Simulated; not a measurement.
# P6_3/mmc (COD entry) MoS2, displaced supercell (54 atoms) in motion, part 2 of 2

Aim: follow P6_3/mmc (COD entry) MoS2, displaced supercell (54 atoms) for a short time with forces from DFT, then look at structure and electrons in the last frame.

Kohn-Sham DFT, RPBE, PAW (set soft_2), plane waves.

The cell: 18 Mo and 36 S. The main run has no spin polarisation.

So far. Step 2 (Dynamics at 600 K): Over the second half of 174 fs the temperature averages 516 K with swings of 42 K r.m.s. From first frame to last S has the largest mean square displacement, 0.027 Å² at the end; the farthest move is 0.25 Å. The run spans 0.17 ps, too short for its means to be equilibrium values.

The database entry behind the starting cell differs from later determinations by our own check (about 0.3 % long), so it need not match the best structure at ambient conditions.

## 4. Single point at the last frame

The last frame is solved again with fuller output, to read the electronic structure of a thermally displaced geometry.

File input.yaml:

```yaml
crystal:
  lattice:
    - [9.507, 0.0, 0.0]
    - [-4.7535, 8.2333, 0.0]
    - [0.0, 0.0, 12.324]
  atoms:
    - { symbol: Mo, position: [0.11727, 0.21937, 0.24637] }
    - { symbol: Mo, position: [0.22429, 0.10544, 0.75301] }
    - { symbol: S, position: [0.11327, 0.22208, 0.62478] }
    - { symbol: S, position: [0.24286, 0.11507, 0.12834] }
    [... 44 atom lines left out ...]
    - { symbol: Mo, position: [0.77251, 0.88076, 0.24656] }
    - { symbol: Mo, position: [0.90378, 0.78119, 0.75839] }
    - { symbol: S, position: [0.78342, 0.88028, 0.63321] }
    - { symbol: S, position: [0.8983, 0.78434, 0.13042] }
    - { symbol: S, position: [0.87468, 0.77002, 0.37266] }
    - { symbol: S, position: [0.80349, 0.89538, 0.8876] }
kpoints:
  mp_grid: { grid: [2, 2, 1] }
hamiltonian:
  xc: rpbe
scf:
  occupations: { method: fermi_dirac, width: 0.05 }
output:
  forces: true
  stress: true
  populations: true
  dos:
    method: { smearing: { sigma: 0.15 } }
    de: 0.1
    projected: { site_lists: { Mo: [Mo], S: [S] } }
  eigenvalues: true
  write_density: true
  write_potential: true
  volumetric_format: npy
  elf: true
```

Run with:

```sh
> dft run input.yaml --threads 8 --pin off --max-ram 15872MiB --backend cpu --events-out ev --progress --plain --runs-dir out
```

Numbers of over 12 decimals in the logs are rounded to 6 here.

The log of the run:

```text
[...]
Crystal: 54 atoms, lattice volume = 964.649 Å³
Basis set: ecut = 420 eV, 18809 PW (Γ), exchange–correlation on 128×128×180 points (8 copies of the dense FFT grid, shifted against one another)
Bands: 288, of which v1, the nominal top of the filled ones, is band 234 counted from 1 (233 counted from 0)
Symmetry: 1 space group operations
[...]
k-points: 4
[...]
SCF iter   1: F=—  HF=-121973.932356 eV  |F-HF|=—  |Δ(HF+E_count)|=         —  Δρ=6.30e-3  dr2=1.52e-1  ethr=1.77e-3  ⟨swp⟩=6.0  Hψ=4405  notcnv=0  defer=2
[...]
SCF iter  13: F=-121974.096640 eV  HF=-121974.096640 eV  |F-HF|=5.76e-9  |Δ(HF+E_count)|=   3.22e-8  Δρ=1.29e-6  dr2=3.29e-8  ethr=2.14e-11  ⟨swp⟩=6.0  Hψ=7063  notcnv=0
SCF 1 converged in 13 iterations: F = -121974.096640 eV  dr2 = 3.29e-8
[...]
SCF converged after 13 iterations
Free energy (F): -121974.096640 eV
[...]
Internal energy: -121974.096317 eV  (E = F + TS)
E sigma→0 (E₀):  -121974.096479 eV
Entropy (-TS):   -0.000323 eV (-0.006 meV/atom)
Fermi energy:    11.371823 eV
[...]
--- Forces (eV/Å), atoms counted from 1 ---
  atom   1  Mo     1.93461379    -0.21987686     1.38427625
  atom   2  Mo     1.28080480     1.13656192    -1.18702892
  atom   3  S     -0.18948635    -0.11388641     0.50434095
  atom   4  S     -0.73844036    -0.59310176    -1.06873787
  atom   5  S     -0.24454199    -0.08731193    -2.04429971
  atom   6  S     -1.18723237     0.17390081     0.80592106
  atom   7  Mo    -1.30054959    -1.31191101     1.76594171
  atom   8  Mo     2.14389759    -0.43318154    -0.65893609
  atom   9  S      0.10300466    -0.37478695     0.36644851
  atom  10  S     -0.17347760     0.04124082    -0.09919773
  atom  11  S     -0.40633702     1.10613184     0.89100694
  atom  12  S     -0.28967126    -1.03592615     1.66541497
  atom  13  Mo     0.22549982     0.31637074     3.29607518
  atom  14  Mo    -0.40970035     0.44201382    -0.96420329
[...]
atom  53  S      1.39979821     1.29043447     1.06912451
  atom  54  S     -1.34939607    -0.67324243    -0.20171859
  max |Σ_I F_I| component: 6.41e-6 eV/Å
--- Stress (GPa, compression-positive) ---
        6.152281      -0.065644      -0.424313
       -0.065644       6.391949      -0.849160
       -0.424313      -0.849160       8.104542
  P = ⅓ Tr σ = 6.8829 GPa (68.829 kbar)
--- Band table (eV) ---
[...]
--- Löwdin populations: 54 sites ---
  site symbol       q [e]
     0     Mo     13.6842
     1     Mo     13.6759
     2      S      6.0964
[...]
53      S      6.0765
  spilling = 0.007757 (of n_electrons = 468.000000)
```

It took 26 s on 8 threads of Arm Neoverse V2, shared host; peak memory 4.9 GiB.

Read from the output:

* free energy: -121974.0966 eV
* free energy per atom: -2258.7796 eV/atom
* SCF cycles: 13
* pressure: 6.883 GPa
* r.m.s. force component: 0.9806 eV/Å
* longest force: 3.319 eV/Å
* Fermi energy: 11.37 eV
* gap (highest filled to lowest empty level): 0.7843 eV
* spilling of the projection: 0.007757

Length of the force by element:

| element | coordination | atoms | mean length of the force (eV/Å) | spread | least | most |
| --- | --- | --- | --- | --- | --- | --- |
| Mo | all | 18 | 1.94 | 0.702 | 0.843 | 3.32 |
| S | all | 36 | 1.34 | 0.650 | 0.204 | 2.80 |

Löwdin charges by element (they lack the spilled electrons, 0.067 e an atom on average):

| element | coordination | atoms | mean charge (e) | spread | least | most |
| --- | --- | --- | --- | --- | --- | --- |
| Mo | all | 18 | 0.317 | 0.0174 | 0.278 | 0.342 |
| S | all | 36 | -0.0574 | 0.0286 | -0.150 | -0.0086 |

Density of states as counts of states in windows of 1 eV (from the Fermi level), total and the larger projections:

| from (eV) | to (eV) | total | S p | Mo d | S s |
| --- | --- | --- | --- | --- | --- |
| -18 | -16 | 0.0 | 0.0 | 0.0 | 0.0 |
| -16 | -15 | 2.5 | 0.1 | 0.0 | 1.4 |
| -15 | -14 | 12.8 | 0.5 | 0.4 | 8.8 |
| -14 | -13 | 48.2 | 1.3 | 5.8 | 39.0 |
| -13 | -12 | 8.5 | 0.1 | 1.3 | 6.9 |
| -12 | -8 | 0.0 | 0.0 | 0.0 | 0.0 |
| -8 | -7 | 1.7 | 1.1 | 0.4 | 0.1 |
| -7 | -6 | 35.6 | 22.3 | 10.9 | 0.7 |
| -6 | -5 | 36.3 | 23.1 | 10.2 | 1.5 |
| -5 | -4 | 51.8 | 31.1 | 16.5 | 2.3 |
| -4 | -3 | 42.4 | 26.1 | 14.4 | 0.8 |
| -3 | -2 | 43.6 | 30.0 | 11.5 | 1.0 |
| -2 | -1 | 37.8 | 15.9 | 20.2 | 0.6 |
| -1 | 0 | 2.7 | 0.8 | 1.8 | 0.1 |
| 0 | 1 | 13.1 | 3.9 | 8.4 | 0.2 |
| 1 | 2 | 66.2 | 21.7 | 40.3 | 1.2 |

The stored curve holds about 324 of the 468 electrons; the rest, give or take the few that broadening carries across the Fermi level, lie in deeper levels below its range.

The levels nearest the highest filled one (over half full), pooled over k-points and spins:

| level less the highest filled one (eV) | occupation |
| --- | --- |
| -0.694 | 2 |
| -0.689 | 2 |
| -0.628 | 2 |
| -0.617 | 2 |
| -0.544 | 2 |
| 0 | 2.00 |
| 0.784 | 0 |
| 0.788 | 0 |
| 0.816 | 0 |
| 0.830 | 0 |
| 0.874 | 0 |
| 0.909 | 0 |

ELF in the ac plane at fractional y = 0.105, with atoms of Mo and S within 0.2 Å of it. It is the smooth field of the valence electrons, not physical close to the nuclei.

Values, 13 rows by 16 columns, each cell a mean:
```
0.34 0.42 0.14 0.04 0.06 0.36 0.59 0.35 0.07 0.04 0.25 0.61 0.53 0.14 0.03 0.07
0.64 0.69 0.41 0.17 0.23 0.63 0.76 0.60 0.22 0.18 0.52 0.77 0.74 0.37 0.16 0.28
0.35 0.41 0.39 0.57 0.51 0.30 0.42 0.31 0.54 0.56 0.34 0.43 0.36 0.49 0.57 0.41
0.27 0.30 0.43 0.60 0.62 0.28 0.33 0.30 0.62 0.61 0.38 0.37 0.28 0.57 0.59 0.49
0.68 0.70 0.41 0.21 0.24 0.56 0.71 0.54 0.22 0.25 0.62 0.78 0.74 0.35 0.20 0.36
0.60 0.60 0.25 0.05 0.10 0.43 0.67 0.45 0.09 0.11 0.56 0.81 0.71 0.23 0.05 0.22
0.09 0.08 0.35 0.59 0.53 0.22 0.08 0.14 0.42 0.47 0.26 0.15 0.13 0.31 0.47 0.31
0.38 0.27 0.82 0.54 0.65 0.72 0.15 0.58 0.77 0.66 0.78 0.23 0.41 0.81 0.69 0.83
0.41 0.24 0.69 0.57 0.66 0.57 0.17 0.53 0.66 0.51 0.69 0.25 0.44 0.71 0.38 0.74
0.22 0.26 0.22 0.29 0.28 0.20 0.29 0.22 0.30 0.32 0.23 0.25 0.21 0.31 0.37 0.31
0.33 0.19 0.57 0.60 0.62 0.53 0.18 0.46 0.63 0.58 0.59 0.20 0.37 0.68 0.49 0.68
0.46 0.22 0.77 0.55 0.58 0.72 0.19 0.69 0.61 0.46 0.81 0.27 0.46 0.77 0.50 0.78
0.11 0.04 0.36 0.67 0.65 0.30 0.05 0.28 0.65 0.70 0.43 0.07 0.11 0.48 0.65 0.48
```
Columns run along a (9.5 Å), rows up along c (12.3 Å). Atoms in or near the plane, at fractional coordinates: Mo at (0.22, 0.75), S at (0.24, 0.13), S at (0.23, 0.39), Mo at (0.56, 0.75), S at (0.56, 0.12), S at (0.58, 0.38), Mo at (0.89, 0.75), S at (0.90, 0.14), S at (0.90, 0.37).

Electrostatic potential energy in the ac plane at fractional y = 0.105, with atoms of Mo and S within 0.2 Å of it. With pseudopotentials it is smooth inside the atoms' cores, unlike the true potential.

Ten even steps from '0' (-45 eV) to '9' (15 eV), each cell a mean:
```
999999999999999999999999999
999999999988999999988999999
988899999888899999877899999
888888788888888788888888788
899852136899852126898852136
898610003898610003898610003
899720004899730004898720004
899876568999876568888876568
888999999888999998767899999
988999999988999999767899999
999999999999999999999999999
999999999999999999999999999
999998889999999999999999999
999974346999985457999986568
999843434899853334899843435
899974347999863336899853336
888888888888887778888886678
766789998766789998766889998
777888888877788888877888888
888875446888875457888864347
899863434899843435899843435
999973335899853336999963347
999998778999987678999998889
999999999999999999999999999
```
Columns run along a (9.5 Å; values clipped at the 3rd and 97th percentile), rows up along c (12.3 Å). Atoms in or near the plane, at fractional coordinates: Mo at (0.22, 0.75), S at (0.24, 0.13), S at (0.23, 0.39), Mo at (0.56, 0.75), S at (0.56, 0.12), S at (0.58, 0.38), Mo at (0.89, 0.75), S at (0.90, 0.14), S at (0.90, 0.37).

Mean Löwdin charges: Mo +0.32, S -0.06 e (they miss 0.78 % of the electrons, so they add up to more than the cell's charge). Charges this small depend on the projection, at times even in sign. The largest share in the top eV of filled states is Mo d (64 % of the projected weight), and in the lowest eV of empty states Mo d (66 % of the projected weight).

Local excerpt of 13 atoms (numbers count through the whole input) about Mo13, which bears the longest force; x, y, z are measured from there.

| atom | x | y | z | distance (Å) | bonds | Löwdin charge (e) | Fx | Fy | Fz (eV/Å) |
| --- | --- | --- | --- | --- | --- | --- | --- | --- | --- |
| Mo13 | 0.00 | 0.00 | 0.00 | 0.00 | 6 | 0.33 | 0.23 | 0.32 | 3.30 |
| S52 | -1.60 | -0.84 | -1.42 | 2.29 | 3 | -0.03 | -0.26 | -0.97 | -2.03 |
| S16 | 1.61 | -0.93 | -1.46 | 2.36 | 3 | -0.03 | 0.41 | 1.12 | -1.07 |
| S4 | 0.11 | 1.88 | -1.44 | 2.37 | 3 | -0.04 | -0.74 | -0.59 | -1.07 |
| S17 | 1.53 | -1.00 | 1.66 | 2.47 | 3 | -0.09 | 0.57 | 0.80 | -0.78 |
| S5 | 0.04 | 1.81 | 1.78 | 2.54 | 3 | -0.15 | -0.24 | -0.09 | -2.04 |
| S53 | -1.75 | -0.96 | 1.57 | 2.54 | 3 | -0.03 | 1.40 | 1.29 | 1.07 |
| Mo43 | -1.60 | -2.71 | 0.10 | 3.15 | 6 | 0.28 | 0.23 | 0.42 | -1.82 |
| Mo1 | -1.58 | 2.74 | 0.01 | 3.16 | 6 | 0.32 | 1.93 | -0.22 | 1.38 |
| Mo19 | 1.65 | 2.72 | 0.08 | 3.19 | 6 | 0.31 | -0.64 | 0.19 | 1.37 |
| Mo7 | 1.68 | -2.71 | -0.04 | 3.19 | 6 | 0.32 | -1.30 | -1.31 | 1.77 |
| Mo31 | 3.22 | 0.01 | 0.15 | 3.22 | 6 | 0.32 | -1.25 | 0.23 | -0.68 |
| Mo49 | -3.25 | -0.05 | 0.01 | 3.25 | 6 | 0.29 | -0.07 | 0.86 | 1.36 |

The column of bonds counts only the pairs S-Mo within 2.93 Å; other neighbours, such as metal atoms beside each other in a compound, aren't counted, and periodic images can show an atom twice.

## 5. A changed input

The input is spoilt on purpose; the run shows how that looks.

input.yaml, the sections that differ from step 4:

```yaml
scf:
  max_iter: 80
output:
  forces: true
# crystal, kpoints, hamiltonian: as in step 4
```

The log of the run:

```text
Error: YAML parse error: `scf.occupations.method` is required: fixed only where the cell keeps a band gap throughout the run, explicit beside scf.occupations.values (under evaluate: without them), else a smearing such as fermi_dirac (scf.occupations.width is optional; its entry in the input reference gives the default)
```

Wall time 0.01 s (8 threads); peak memory 0.13 GiB.

The input was rejected at the start.

The program's message: “Error: YAML parse error: `scf.occupations.method` is required: fixed only where the cell keeps a band gap throughout the run, explicit beside scf.occupations.values (under evaluate: without them), els …”

The fault in the input: no occupation method (scf.occupations removed). The fix is to set scf.occupations back to {"method": "fermi_dirac", "width": 0.05}.

## 6. Another setting: scf.algorithm = "density_mixing"

Changed here: scf.algorithm = "density_mixing".

input.yaml, the sections that differ from step 5:

```yaml
scf:
  occupations: { method: fermi_dirac, width: 0.05 }
  algorithm: density_mixing
output:
  forces: true
  stress: true
  populations: true
  dos:
    method: { smearing: { sigma: 0.1 } }
    de: 0.1
    projected: { site_lists: { Mo: [Mo], S: [S] } }
  eigenvalues: true
# crystal, kpoints, hamiltonian: as in step 5
```

The log of the run:

```text
[...]
Crystal: 54 atoms, lattice volume = 964.649 Å³
Basis set: ecut = 420 eV, 18809 PW (Γ), exchange–correlation on 128×128×180 points (8 copies of the dense FFT grid, shifted against one another)
Bands: 288, of which v1, the nominal top of the filled ones, is band 234 counted from 1 (233 counted from 0)
Symmetry: 1 space group operations
[...]
k-points: 4
[...]
SCF iter   1: F=—  HF=-121973.932356 eV  |F-HF|=—  |Δ(HF+E_count)|=         —  Δρ=6.30e-3  dr2=1.52e-1  ethr=1.77e-3  ⟨swp⟩=6.0  Hψ=4405  notcnv=0  defer=2
[...]
SCF iter  12: F=—  HF=-121974.096640 eV  |F-HF|=—  |Δ(HF+E_count)|=   2.86e-7  Δρ=2.63e-6  dr2=1.61e-7  ethr=2.14e-11  ⟨swp⟩=9.2  Hψ=4746  notcnv=0
SCF iter  13: F=-121974.096640 eV  HF=-121974.096640 eV  |F-HF|=5.70e-9  |Δ(HF+E_count)|=   3.22e-8  Δρ=1.30e-6  dr2=3.29e-8  ethr=2.14e-11  ⟨swp⟩=2.0  Hψ=3670  notcnv=0
SCF 1 converged in 13 iterations: F = -121974.096640 eV  dr2 = 3.29e-8
[...]
SCF converged after 13 iterations
Free energy (F): -121974.096640 eV
[...]
Internal energy: -121974.096317 eV  (E = F + TS)
E sigma→0 (E₀):  -121974.096479 eV
Entropy (-TS):   -0.000323 eV (-0.006 meV/atom)
Fermi energy:    11.371823 eV
[...]
Σ components = -121974.096640   (vs F -121974.096640, Δ=0.00e0)
--- Forces (eV/Å), atoms counted from 1 ---
  atom   1  Mo     1.93461372    -0.21987688     1.38427573
  atom   2  Mo     1.28080450     1.13656185    -1.18702861
  atom   3  S     -0.18948647    -0.11388646     0.50434105
  atom   4  S     -0.73844048    -0.59310175    -1.06873776
[...]
atom  54  S     -1.34939578    -0.67324214    -0.20171852
  max |Σ_I F_I| component: 6.05e-6 eV/Å
--- Stress (GPa, compression-positive) ---
        6.152281      -0.065644      -0.424314
       -0.065644       6.391949      -0.849160
       -0.424313      -0.849160       8.104542
  P = ⅓ Tr σ = 6.8829 GPa (68.829 kbar)
--- Band table (eV) ---
[...]
--- Löwdin populations: 54 sites ---
  site symbol       q [e]
     0     Mo     13.6842
     1     Mo     13.6759
     2      S      6.0964
[...]
53      S      6.0765
  spilling = 0.007757 (of n_electrons = 468.000000)
```

Elapsed: 24 s, on 8 threads; peak memory 4.9 GiB.

Geometry and reference: those of the single point at the last frame.

Forces differ from those of the single point at the last frame by 0 meV/Å r.m.s., 0 % of their size. The change had no effect here: energy, forces and cycles are those of the reference.

## 7. What came out

```json
{
  "mean temperature, second half": "516.1 K",
  "temperature swing, second half": "41.96 K",
  "free energy per atom": "-2258.7796 eV/atom",
  "density": "4.96 g/cm³",
  "pressure": "6.883 GPa",
  "r.m.s. force component": "0.9806 eV/Å",
  "gap (highest filled to lowest empty level)": "0.7843 eV",
  "wall time of the 3 DFT runs": "5 min"
}
```

Over the second half of 174 fs the temperature averages 516 K with swings of 42 K r.m.s. The run spans 0.17 ps, too short for its means to be equilibrium values. With the cutoffs above, all Mo atoms have 6 and all S atoms have 3 bonded neighbours. The highest filled and lowest empty levels differ by 0.784 eV on the run's k-points; the mesh holds the band edges only if they fold onto it, so the gap at this level can be narrower or closed, while semilocal functionals tend to narrow gaps against experiment.

**Limits.** The dynamics ran on a 1×1×1 mesh and the single point on 2×2×1, so their forces and energies differ by that too. The pressure of 6.9 GPa is that of one thermal frame at a volume set beforehand, without the kinetic term.

[Logs are printed without paths, hosts, clocks, repeated set-up lines and the standing remarks that a program may print on its own settings, such as how far it seeks lower states.]

[Hosts, paths, dates, database ids (printed as entryN), source tags and the programs' standing remarks are cut or masked in the printed files.]
